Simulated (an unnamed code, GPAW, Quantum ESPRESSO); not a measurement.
# The (001) face of hcp Mg (6-atom slab): surface electronic structure, part 2 of 9

How far below the vacuum do the levels of the (001) face of hcp Mg (6-atom slab) lie, and where along the normal do they sit?

From the literature, measured:
- Work function, clean Mg(0001) work function: 3.84 eV (clean Mg surface, quoted literature value; literature value quoted for comparison; surface orientation of the measured sample not stated explicitly). Quoted in “O adsorption and incipient oxidation of the Mg(0001) surface”, 2003, arxiv:cond-mat/0307038.
- Relaxation, expansion of first interlayer distance relative to bulk spacing: 1.7 % (clean Mg(0001), quoted literature value; literature value quoted for comparison; temperature not stated). Quoted in “O adsorption and incipient oxidation of the Mg(0001) surface”, 2003, arxiv:cond-mat/0307038.

unnamed code, Quantum ESPRESSO 7.5 and GPAW 26.7.0; DFT, PBE, plane-wave PAW, default files, scalar-relativistic (the session's first sound run).

So far, work function, upper face (eV): step 3 (relaxation) 3.71.

## (4) Layer-resolved bands, DOS and potential

This is the main run. States are solved along the surface zone's path and weighed by where they lie along the normal, since photoemission sees the top layers.

File input.yaml:

```yaml
crystal:
  lattice:
    - [3.2093, 0.0, 0.0]
    - [-1.60465, 2.7793353284, 0.0]
    - [0.0, 0.0, 26.02575]
  atoms:
    - { symbol: Mg, position: [0.3333333333, 0.6666666667, 0.749548286] }
    - { symbol: Mg, position: [0.6666666667, 0.3333333333, 0.6489251205] }
    - { symbol: Mg, position: [0.3333333333, 0.6666666667, 0.55004947] }
    - { symbol: Mg, position: [0.6666666667, 0.3333333333, 0.44995053] }
    - { symbol: Mg, position: [0.3333333333, 0.6666666667, 0.3510748795] }
    - { symbol: Mg, position: [0.6666666667, 0.3333333333, 0.250451714] }
kpoints:
  mp_grid: { grid: [12, 12, 1] }
scf:
  occupations: { method: fermi_dirac, width: 0.05 }
  n_extra_bands: 9
hamiltonian:
  xc: pbe
  pseudopotentials: { kind: paw }
output:
  forces: true
  write_potential: true
  volumetric_format: []
  efg: { contact_densities: true }
  dos:
    projected: true
    de: 0.05
    e_range: [-30, 12]
    method: { smearing: { sigma: 0.15, scheme: gaussian } }
  eigenstates:
    kpoints:
      - [0.33333333, 0.33333333, 0.0]
      - [0.31666667, 0.31666667, 0.0]
      - [0.3, 0.3, 0.0]
      - [0.28333333, 0.28333333, 0.0]
      - [0.26666667, 0.26666667, 0.0]
      - [0.25, 0.25, 0.0]
      # [... 40 more points ...]
      - [0.36666667, 0.26666667, 0.0]
      - [0.35, 0.3, 0.0]
    e_range: [-8.0, 4.0]
    unfold:
      supercell_matrix: [[1, 0, 0], [0, 1, 0], [0, 0, 1]]
      layers:
        axis: 3
        edges: [0.096758, 0.300763, 0.449688, 0.550312, 0.699236, 0.903242]
```

On the command line:

```
$ dft run input.yaml --threads 4 --pin off --max-ram 12288MiB --backend cpu --events-out ev --progress --plain --runs-dir out
```

Numbers of over 12 decimals in the logs are rounded to 6 here.

Output:

```text
[...]
Crystal: 6 atoms, lattice volume = 232.142 Å³
Basis set: ecut = 420 eV, 4635 PW (Γ), exchange–correlation on 48×48×360 points (8 copies of the dense FFT grid, shifted against one another)
Bands: 39, of which v1, the nominal top of the filled ones, is band 30 counted from 1 (29 counted from 0)
Symmetry: 12 space group operations
[...]
k-points: 19 of 144
[...]
SCF iter   1: F=—  HF=-11542.187256 eV  |F-HF|=—  |Δ(HF+E_count)|=         —  Δρ=7.67e-4  dr2=1.07e-2  ethr=1.77e-3  ⟨swp⟩=11.2  Hψ=4079  notcnv=0  defer=17
[...]
SCF iter   6: F=-11542.189800 eV  HF=-11542.189801 eV  |F-HF|=5.71e-8  |Δ(HF+E_count)|=   6.04e-8  Δρ=3.34e-6  dr2=9.98e-8  ethr=1.67e-10  ⟨swp⟩=17.7  Hψ=5509  notcnv=0
SCF 1 converged in 6 iterations: F = -11542.189800 eV  dr2 = 9.98e-8
[...]
SCF converged after 6 iterations
Free energy (F): -11542.189800 eV
[...]
Internal energy: -11542.157640 eV  (E = F + TS)
E sigma→0 (E₀):  -11542.173720 eV
Entropy (-TS):   -0.032160 eV (-5.360 meV/atom)
Fermi energy:    1.891568 eV
[...]
--- Forces (eV/Å), atoms counted from 1 ---
  atom   1  Mg     0.00000000     0.00000000     0.00442410
  atom   2  Mg     0.00000000    -0.00000000    -0.01030479
  atom   3  Mg     0.00000000     0.00000000    -0.04314611
  atom   4  Mg    -0.00000000    -0.00000000     0.04314611
  atom   5  Mg     0.00000000     0.00000000     0.01030479
  atom   6  Mg    -0.00000000    -0.00000000    -0.00442410
  max |Σ_I F_I| component: 9.25e-18 eV/Å
[...]
atom   1  Mg V_zz =    +1.334329   η = 0.0000   by run symmetry: allowed
            electrostatic potential = -1094.739809 V   contact ρ = 7801.261985 e/Å³
  atom   2  Mg V_zz =    +0.184841   η = 0.0000   by run symmetry: allowed
            electrostatic potential = -1095.003198 V   contact ρ = 7800.769055 e/Å³
  atom   3  Mg V_zz =    -0.060672   η = 0.0000   by run symmetry: allowed
            electrostatic potential = -1094.997987 V   contact ρ = 7800.681927 e/Å³
  atom   4  Mg V_zz =    -0.060672   η = 0.0000   by run symmetry: allowed
            electrostatic potential = -1094.997987 V   contact ρ = 7800.681927 e/Å³
  atom   5  Mg V_zz =    +0.184841   η = 0.0000   by run symmetry: allowed
            electrostatic potential = -1095.003198 V   contact ρ = 7800.769055 e/Å³
  atom   6  Mg V_zz =    +1.334329   η = 0.0000   by run symmetry: allowed
            electrostatic potential = -1094.739809 V   contact ρ = 7801.261985 e/Å³
--- Band table (eV; the first three rows and the last of 19) ---
  k-point 0: bands = [... 26 lower, -3.7862, -2.9278, -1.8054, -0.4584, 0.7436, 2.4398, 3.8789, 5.0764, ... 5 higher]
  k-point 1: bands = [... 26 lower, -3.6516, -2.7942, -1.6729, -0.3265, 0.8692, 2.5667, 4.0056, 5.2042, ... 5 higher]
  k-point 2: bands = [... 26 lower, -3.2492, -2.3947, -1.2770, 0.0672, 1.2461, 2.9432, 4.3794, 5.5809, ... 5 higher]
  k-point 18: bands = [... 26 lower, 1.4354, 1.7683, 1.7683, 1.7893, 2.3018, 2.3018, 2.3830, 3.1634, ... 5 higher]
```

It took 6.9 s on 4 threads of Arm Neoverse V1, shared host; peak memory 0.64 GiB.

This step gave:

```yaml
share_of_occupied_states_in_no_projected_shell: 0.2693 of the occupied states in the window
dos_at_the_fermi_level: 3.668 states/eV/cell
```

A(k,E), total over k along the path and E. Zero: Fermi level.

Ten even steps from '0' (0.01 eV⁻¹) to '9' (5.18 eV⁻¹), each cell a mean:
```
454762001211011221032223444355
646941200122222100133332212356
357520021000000012114432124633
355211001210001120014434443364
775211100122222100122433223557
983111110000000001212344543259
942212112100000011121332223569
332110211221112210211254555674
132211121011111012112145567621
023211102210001121021236764100
003221210122222101212233211000
001322121000000012122230000000
000222211210001221122310000000
000132121112222112223200000000
000013212110001121222000000000
000002321222222212231000000000
000000332211111222310000000000
000000133222222233100000000000
000000002332223331000000000000
000000000133333200000000000000
000000000001110000000000000000
000000000000000000000000000000
```
Columns: k along the path (Å⁻¹) from 0 to 3.09; rows upwards: E (eV) from -7.7 to 2.65.

A(k,E), top over k along the path and E. Zero: Fermi level.

Ten even steps from '0' (0.00 eV⁻¹) to '9' (0.91 eV⁻¹), each cell a mean:
```
456852113321112331133234554355
657731210133333201233443222356
467320121001110012214542224634
563112002211111221014534553375
963212200123332100121343234659
863121220000100001212245664368
432212122100000122121233334765
123121211222122311211246676531
022211121112221112112245554310
012222112211111221121233321000
001221210122222101212221100000
000222121001110012122210000000
000122212211111221223200000000
000022231122222112232100000000
000002323211111232321000000000
000001232233333223210000000000
000000123322222232200000000000
000000012233333221000000000000
000000001222222210000000000000
000000000011111000000000000000
000000000000000000000000000000
000000000000000000000000000000
```
Columns: k along the path (Å⁻¹) from 0 to 3.09; rows upwards: E (eV) from -7.7 to 2.65.

A(k,E), middle over k along the path and E. Zero: Fermi level.

Values in eV⁻¹, 12 rows by 16 columns, each cell a mean:
```
0.42 0.49 0.44 0.11 0.06 0.07 0.07 0.07 0.07 0.07 0.27 0.22 0.20 0.22 0.33 0.53
0.39 0.51 0.18 0.08 0.13 0.06 0.04 0.04 0.10 0.13 0.22 0.29 0.28 0.35 0.44 0.30
0.56 0.43 0.12 0.09 0.05 0.13 0.14 0.14 0.09 0.06 0.13 0.32 0.28 0.24 0.27 0.57
0.74 0.18 0.12 0.09 0.11 0.05 0.04 0.04 0.08 0.10 0.11 0.29 0.27 0.27 0.42 0.73
0.26 0.20 0.16 0.09 0.09 0.10 0.12 0.11 0.08 0.10 0.13 0.21 0.49 0.49 0.59 0.34
0.08 0.26 0.13 0.17 0.09 0.11 0.10 0.11 0.10 0.11 0.15 0.20 0.47 0.49 0.18 0.04
0.02 0.20 0.22 0.11 0.18 0.10 0.07 0.08 0.16 0.15 0.14 0.26 0.11 0.05 0.03 0.02
0.01 0.04 0.26 0.20 0.10 0.15 0.19 0.17 0.11 0.13 0.25 0.19 0.02 0.02 0.01 0.01
0.01 0.01 0.12 0.26 0.22 0.12 0.10 0.11 0.16 0.24 0.24 0.04 0.01 0.01 0.01 0.01
0.00 0.01 0.02 0.17 0.25 0.25 0.24 0.25 0.24 0.26 0.06 0.01 0.01 0.01 0.01 0.00
0.00 0.00 0.01 0.02 0.16 0.28 0.28 0.28 0.24 0.06 0.01 0.01 0.00 0.00 0.00 0.00
0.00 0.00 0.00 0.01 0.02 0.05 0.09 0.07 0.03 0.01 0.01 0.00 0.00 0.00 0.00 0.00
```
Columns: k along the path (Å⁻¹) from 0 to 3.09; rows upwards: E (eV) from -7.7 to 2.65.

Peaks of A(k,E) at the labelled points: for each region the eleven nearest the zero at most, each over 6 % of that point's highest, and the highest may be left out; weight and spread sum the levels within three half widths or 0.3 eV, so near peaks share levels. Peaks of the spectral function, the first 40 of 57 rows:

| point | weight on | E (eV) | A (1/eV) | weight near the peak | rms spread of levels (eV) |
| --- | --- | --- | --- | --- | --- |
| K | total | -0.42 | 6.361 | 6 | 0.171 |
| K | total | -0.14 | 6.651 | 8 | 0.337 |
| K | total | 0.42 | 5.587 | 6 | 0.278 |
| K | total | 1.28 | 2.43 | 1 | 0 |
| K | total | 1.88 | 3.933 | 3 | 0.201 |
| K | total | 2.3 | 2.764 | 5 | 0.419 |
| K | top | -0.1 | 0.786 | 1.316 | 0.319 |
| K | top | 0.42 | 1.417 | 1.196 | 0.251 |
| K | top | 1.28 | 0.56 | 0.25 | 0 |
| K | top | 1.88 | 0.717 | 0.558 | 0.205 |
| K | top | 2.3 | 0.539 | 0.918 | 0.413 |
| K | middle | -0.46 | 1.568 | 1.086 | 0.125 |
| K | middle | 0.44 | 0.95 | 0.718 | 0.247 |
| K | middle | 1.28 | 0.269 | 0.082 | 0 |
| K | middle | 1.9 | 0.563 | 0.454 | 0.209 |
| K | middle | 2.32 | 0.492 | 0.934 | 0.41 |
| Γ | total | -6.7 | 2.01 | 2 | 0.2 |
| Γ | total | -6.34 | 2.099 | 2 | 0.2 |
| Γ | total | -5.68 | 1.895 | 1 | 0 |
| Γ | total | -4.82 | 1.788 | 1 | 0 |
| Γ | total | -3.7 | 1.725 | 1 | 0 |
| Γ | total | -2.34 | 1.703 | 1 | 0 |
| Γ | total | -1.14 | 1.688 | 1 | 0 |
| Γ | total | 0.54 | 1.675 | 1 | 0 |
| Γ | total | 1.98 | 1.706 | 1 | 0 |
| Γ | top | -6.32 | 0.284 | 0.187 | 0.169 |
| Γ | top | -5.68 | 0.411 | 0.228 | 0 |
| Γ | top | -4.82 | 0.418 | 0.239 | 0 |
| Γ | top | -3.7 | 0.35 | 0.202 | 0 |
| Γ | top | -2.34 | 0.363 | 0.213 | 0 |
| Γ | top | -1.14 | 0.384 | 0.228 | 0 |
| Γ | top | 0.54 | 0.409 | 0.244 | 0 |
| Γ | top | 1.98 | 0.47 | 0.279 | 0 |
| Γ | middle | -6.72 | 0.508 | 0.326 | 0.101 |
| Γ | middle | -5.68 | 0.435 | 0.254 | 0 |
| Γ | middle | -4.82 | 0.151 | 0.07 | 0 |
| Γ | middle | -3.7 | 0.348 | 0.209 | 0 |
| Γ | middle | -2.36 | 0.193 | 0.11 | 0 |
| Γ | middle | -1.14 | 0.209 | 0.123 | 0 |
| Γ | middle | 0.54 | 0.266 | 0.162 | 0 |

* holds the states left over by the projection beside any projected weight of its own. The DOS by E, zero at the Fermi level; read off at these points; values in states/eV/cell:

| E (eV) | total | Mg 3s | Mg 3p* |
| --- | --- | --- | --- |
| -8.57 | 0 | 0 | 0 |
| -8.28 | 0 | 0 | 0 |
| -7.97 | 0 | 0 | 0 |
| -7.67 | 0 | 0 | 0 |
| -7.38 | 0 | 0 | 0 |
| -7.08 | 3.8e-4 | 3.8e-4 | 0 |
| -6.78 | 0.124 | 0.124 | 1.8e-4 |
| -6.47 | 0.331 | 0.330 | 6.8e-4 |
| -6.17 | 0.764 | 0.761 | 0.00276 |
| -5.88 | 0.948 | 0.943 | 0.00520 |
| -5.58 | 0.878 | 0.870 | 0.00835 |
| -5.28 | 1.08 | 1.07 | 0.0137 |
| -4.97 | 1.09 | 1.07 | 0.0152 |
| -4.67 | 1.85 | 1.81 | 0.0433 |
| -4.38 | 1.07 | 1.04 | 0.0344 |
| -4.08 | 1.59 | 1.53 | 0.0631 |
| -3.77 | 1.69 | 1.60 | 0.0852 |
| -3.48 | 1.49 | 1.38 | 0.106 |
| -3.17 | 2.44 | 2.22 | 0.216 |
| -2.98 | 2.18 | 1.94 | 0.235 |
| -2.67 | 2.19 | 1.89 | 0.307 |
| -2.38 | 1.57 | 1.29 | 0.278 |
| -2.08 | 2.93 | 2.33 | 0.602 |
| -1.77 | 1.73 | 1.25 | 0.472 |
| -1.48 | 2.49 | 1.71 | 0.783 |
| -1.18 | 3.12 | 1.75 | 1.37 |
| -0.88 | 2.86 | 1.16 | 1.70 |
| -0.78 | 3.17 | 1.20 | 1.96 |
| -0.57 | 2.12 | 0.750 | 1.37 |
| -0.28 | 2.86 | 0.773 | 2.08 |
| 0.03 | 3.68 | 1.23 | 2.45 |
| 0.33 | 2.13 | 0.799 | 1.33 |
| 0.62 | 2.06 | 0.665 | 1.40 |
| 0.93 | 3.40 | 0.992 | 2.41 |
| 1.02 | 3.86 | 1.06 | 2.80 |
| 1.23 | 3.05 | 0.597 | 2.45 |
| 1.43 | 3.49 | 0.650 | 2.84 |
| 1.52 | 3.16 | 0.532 | 2.63 |
| 1.82 | 3.95 | 0.920 | 3.03 |
| 1.93 | 4.35 | 0.862 | 3.48 |
| 2.12 | 2.16 | 0.206 | 1.95 |
| 2.42 | 3.78 | 0.457 | 3.32 |

Sums over each group's atoms; a table of it gives point samples, which can step over narrow peaks. DOS of the group against E, zero at the Fermi level; values in states/eV:

| E (eV) | other layers: Mg 3s | layer 1: Mg 3s | layer 2: Mg 3s | layer 3: Mg 3s |
| --- | --- | --- | --- | --- |
| -7.5 | 0 | 0 | 0 | 0 |
| -7.0 | 0.00586 | 4.2e-4 | 0.00204 | 0.00340 |
| -6.5 | 0.187 | 0.0172 | 0.0708 | 0.0994 |
| -6.0 | 0.356 | 0.0624 | 0.176 | 0.118 |
| -5.5 | 0.488 | 0.130 | 0.190 | 0.167 |
| -5.0 | 0.555 | 0.127 | 0.192 | 0.236 |
| -4.5 | 0.721 | 0.247 | 0.237 | 0.236 |
| -4.0 | 0.917 | 0.300 | 0.252 | 0.365 |
| -3.5 | 0.724 | 0.263 | 0.280 | 0.181 |
| -3.0 | 0.994 | 0.361 | 0.285 | 0.347 |
| -2.5 | 0.692 | 0.231 | 0.258 | 0.203 |
| -2.0 | 1.04 | 0.386 | 0.310 | 0.345 |
| -1.5 | 0.868 | 0.291 | 0.307 | 0.270 |
| -1.0 | 0.652 | 0.264 | 0.207 | 0.182 |
| -0.5 | 0.338 | 0.0925 | 0.119 | 0.127 |
| 0.0 | 0.525 | 0.195 | 0.148 | 0.182 |
| 0.5 | 0.390 | 0.166 | 0.139 | 0.0848 |
| 1.0 | 0.473 | 0.157 | 0.140 | 0.175 |
| 1.5 | 0.300 | 0.118 | 0.0954 | 0.0869 |
| 2.0 | 0.280 | 0.0989 | 0.0890 | 0.0925 |

This run's widths, added to any smearing of the DOS itself: Gaussian 0.35 eV, Lorentzian 0.1 eV plus 0.05 an eV of depth. Table of intensity by binding energy, zero at the Fermi level; values in % of the maximum within 13 eV:

| binding energy (eV) | 21.2 eV | 60 eV | 600 eV | 1486.7 eV | 9251.7 eV |
| --- | --- | --- | --- | --- | --- |
| -1.0 | 1.69 | 1.97 | 1.72 | 1.65 | 1.62 |
| -0.5 | 3.34 | 4.30 | 3.43 | 3.21 | 3.10 |
| 0.0 | 31.6 | 49.3 | 33.1 | 29.1 | 27.1 |
| 0.5 | 51.7 | 73.8 | 53.8 | 48.7 | 46.1 |
| 1.0 | 76.9 | 96.0 | 78.4 | 74.1 | 71.9 |
| 1.5 | 88.1 | 93.8 | 88.7 | 87.3 | 86.6 |
| 2.0 | 99.0 | 99.1 | 99.1 | 99.0 | 99.0 |
| 2.5 | 85.1 | 82.7 | 85.0 | 85.5 | 85.8 |
| 3.0 | 95.7 | 90.1 | 95.4 | 96.5 | 97.2 |
| 3.5 | 80.6 | 75.1 | 80.2 | 81.4 | 82.0 |
| 4.0 | 81.1 | 73.2 | 80.9 | 82.5 | 83.3 |
| 4.5 | 69.9 | 62.7 | 69.7 | 71.1 | 71.9 |
| 5.0 | 60.1 | 52.3 | 60.0 | 61.5 | 62.3 |
| 5.5 | 49.3 | 42.4 | 49.3 | 50.6 | 51.3 |
| 6.0 | 36.0 | 30.0 | 36.1 | 37.2 | 37.7 |
| 6.5 | 20.5 | 16.6 | 20.7 | 21.4 | 21.7 |
| 7.0 | 6.97 | 5.68 | 7.01 | 7.23 | 7.36 |
| 7.5 | 2.84 | 2.41 | 2.85 | 2.93 | 2.97 |
| 8.0 | 1.72 | 1.50 | 1.73 | 1.77 | 1.79 |
| 8.5 | 1.21 | 1.06 | 1.21 | 1.24 | 1.25 |

Maxima picked by a test of local sharpness, so broad peaks and shoulders can be missing; peaks within 0.45 eV of a curve's cut are left out. Valence peaks, by row:

| photon energy (eV) | binding energy (eV) | height (% of the maximum within 13 eV) | main shell | its share (%) |
| --- | --- | --- | --- | --- |
| 21.2 | 3.85 | 83.42 | Mg 3s | 99.45 |
| 21.2 | 3 | 95.96 | Mg 3s | 98.86 |
| 21.2 | 2.05 | 100 | Mg 3s | 97.49 |
| 60 | 3.8 | 76.04 | Mg 3s | 97.08 |
| 60 | 3 | 90.39 | Mg 3s | 94.35 |
| 60 | 2.05 | 100 | Mg 3s | 88.34 |
| 60 | 1.2 | 98.8 | Mg 3s | 73.57 |
| 60 | 0.25 | 74.46 | Mg 3p* | 52.77 |
| 600 | 3.85 | 83.09 | Mg 3s | 99.28 |
| 600 | 3 | 95.65 | Mg 3s | 98.51 |
| 600 | 2.05 | 100 | Mg 3s | 96.74 |
| 1487 | 3.85 | 84.64 | Mg 3s | 99.74 |
| 1487 | 3 | 96.84 | Mg 3s | 99.46 |
| 1487 | 2.05 | 100 | Mg 3s | 98.8 |
| 9252 | 3.85 | 85.44 | Mg 3s | 99.97 |
| 9252 | 3 | 97.45 | Mg 3s | 99.94 |
| 9252 | 2.05 | 100 | Mg 3s | 99.86 |

From the Fermi level. The planar mean, electrostatic potential by z:

z (Å), planar mean, electrostatic potential (eV) and a bar from the least value:
```
      0.0        3.7 ##############################
      0.5        3.7 ##############################
      1.0        3.7 ##############################
      1.5        3.7 ##############################
      2.0        3.7 ##############################
      2.5        3.7 ##############################
      3.0        3.7 ##############################
      3.5        3.7 ##############################
      4.0        3.6 ##############################
      4.5        3.3 #############################
      5.0        2.5 ############################
      5.5        0.4 ########################
      6.0       -4.9 #############
      6.5      -11.7 
      7.0       -5.4 ############
      7.5        0.1 #######################
      8.0        0.7 ########################
      8.5       -2.9 #################
      9.0      -10.9 ##
      9.5       -7.5 ########
     10.0       -0.6 ######################
     10.5        0.8 ########################
     11.0       -1.9 ###################
     11.5      -10.1 ###
     12.0       -9.0 #####
     12.5       -1.2 ####################
     13.0        1.0 #########################
     13.5       -1.0 #####################
     14.0       -8.5 ######
     14.5      -10.4 ##
     15.0       -2.3 ##################
     15.5        0.8 ########################
     16.0       -0.4 ######################
     16.5       -7.1 #########
     17.0      -11.1 #
     17.5       -3.2 #################
     18.0        0.7 ########################
     18.5        0.3 #######################
     19.0       -4.9 #############
     19.5      -11.7 
     20.0       -5.4 ############
     20.5        0.2 #######################
     21.0        2.4 ###########################
     21.5        3.3 #############################
     22.0        3.6 ##############################
     22.5        3.7 ##############################
     23.0        3.7 ##############################
     23.5        3.7 ##############################
     24.0        3.7 ##############################
     24.5        3.7 ##############################
     25.0        3.7 ##############################
     25.5        3.7 ##############################
```

Shapes are the site's partial DOS without matrix elements, which overweights lines from ligand s bands. The intensity, Mg L2,3 by emission energy less the core level's binding energy, zero at the Fermi level; read off at these points:

| emission energy less the core level's binding energy (eV) | intensity, Mg L2,3 (% of the unpolarised maximum) |
| --- | --- |
| -8.57 | 0.899 |
| -8.28 | 1.12 |
| -8.07 | 1.33 |
| -7.78 | 1.85 |
| -7.47 | 2.99 |
| -7.17 | 5.73 |
| -6.97 | 9.14 |
| -6.67 | 17.0 |
| -6.38 | 27.1 |
| -6.17 | 34.0 |
| -5.88 | 43.7 |
| -5.58 | 52.4 |
| -5.38 | 57.6 |
| -5.08 | 65.0 |
| -4.78 | 71.7 |
| -4.47 | 77.3 |
| -4.28 | 81.0 |
| -3.98 | 86.3 |
| -3.67 | 89.6 |
| -3.48 | 92.1 |
| -3.17 | 97.1 |
| -2.88 | 98.8 |
| -2.67 | 97.6 |
| -2.38 | 97.7 |
| -2.08 | 99.9 |
| -1.77 | 97.7 |
| -1.57 | 94.0 |
| -1.27 | 86.2 |
| -0.97 | 74.1 |
| -0.78 | 64.3 |
| -0.47 | 50.0 |
| -0.17 | 35.7 |
| 0.03 | 24.8 |
| 0.33 | 10.2 |
| 0.62 | 2.89 |
| 0.93 | 1.02 |
| 1.12 | 0.748 |
| 1.43 | 0.602 |

Sums over each group's atoms; left-over states aren't shared out by site. Site centres, by row:

| group | element | shell | occupied states | centre of occupied part (eV) | centre up to the window's top (eV) |
| --- | --- | --- | --- | --- | --- |
| layer 1 | Mg | 3s | 1.447 | -2.903 | -2.161 |
| layer 2 | Mg | 3s | 1.473 | -3.22 | -2.546 |
| layer 3 | Mg | 3s | 1.464 | -3.244 | -2.548 |
| other layers | Mg | 3s | 4.385 | -3.123 | -2.416 |

The spectra weight each projected shell by its atomic cross section (Dirac–Hartree–Slater) and angular factor, for linear light with the analyser at 10° from the polarisation. Broadening, on top of any smearing of the DOS itself: a Gaussian of 0.35 eV and a Lorentzian of 0.1 eV plus 0.05 times the binding energy (full widths), Fermi edge at 77 K. Each atom is damped by exp[−depth/(λ cos θ)], θ = 0° from the normal, λ from the universal curve. Curves are cut 10 eV under the photon energy, above any shell that the free atom's threshold puts out of reach, or at the lower edge of the window: 8.6 eV at 21.2 eV, 8.6 eV at 60 eV, 8.6 eV at 600 eV, 8.6 eV at 1486.7 eV and 8.6 eV at 9251.7 eV. A star in tables and legends marks shells that hold the states left over by the projection (26.9 % of the filled ones), a stand-in for orbitals that the files don't project on. Dipole terms alone, which is rough above 3 keV; no background, satellites or final-state effects.

Share of each shell in the spectrum's area (%), by photon energy:

| shell | 21.2 eV | 60 eV | 600 eV | 1486.7 eV | 9251.7 eV |
| --- | --- | --- | --- | --- | --- |
| Mg 3s | 96.7 | 84.8 | 95.7 | 98.4 | 99.8 |
| Mg 3p* | 3.3 | 15.2 | 4.3 | 1.6 | 0.2 |

Cross sections used, in Mb an electron:

| shell | 21.2 eV | 60 eV | 600 eV | 1486.7 eV | 9251.7 eV |
| --- | --- | --- | --- | --- | --- |
| Mg 3s | 0.12 | 0.058 | 0.0013 | 1.8e-4 | 1.4e-6 |
| Mg 3p* | 0.039 | 0.035 | 2.1e-4 | 1.3e-5 | 1.7e-8 |

(Part 2 of 9 ends here.)

[Logs are printed without paths, hosts, clocks, repeated set-up lines and the standing remarks that a program may print on its own settings, such as how far it seeks lower states.]

[Hosts, paths, dates, database ids (printed as entryN), source tags and the programs' standing remarks are cut or masked in the printed files.]

[Maps of the electrostatic potential energy from the unnamed code leave out the sawtooth potential of an applied field or a dipole correction, so their vacuum need not be flat; work functions include it.]
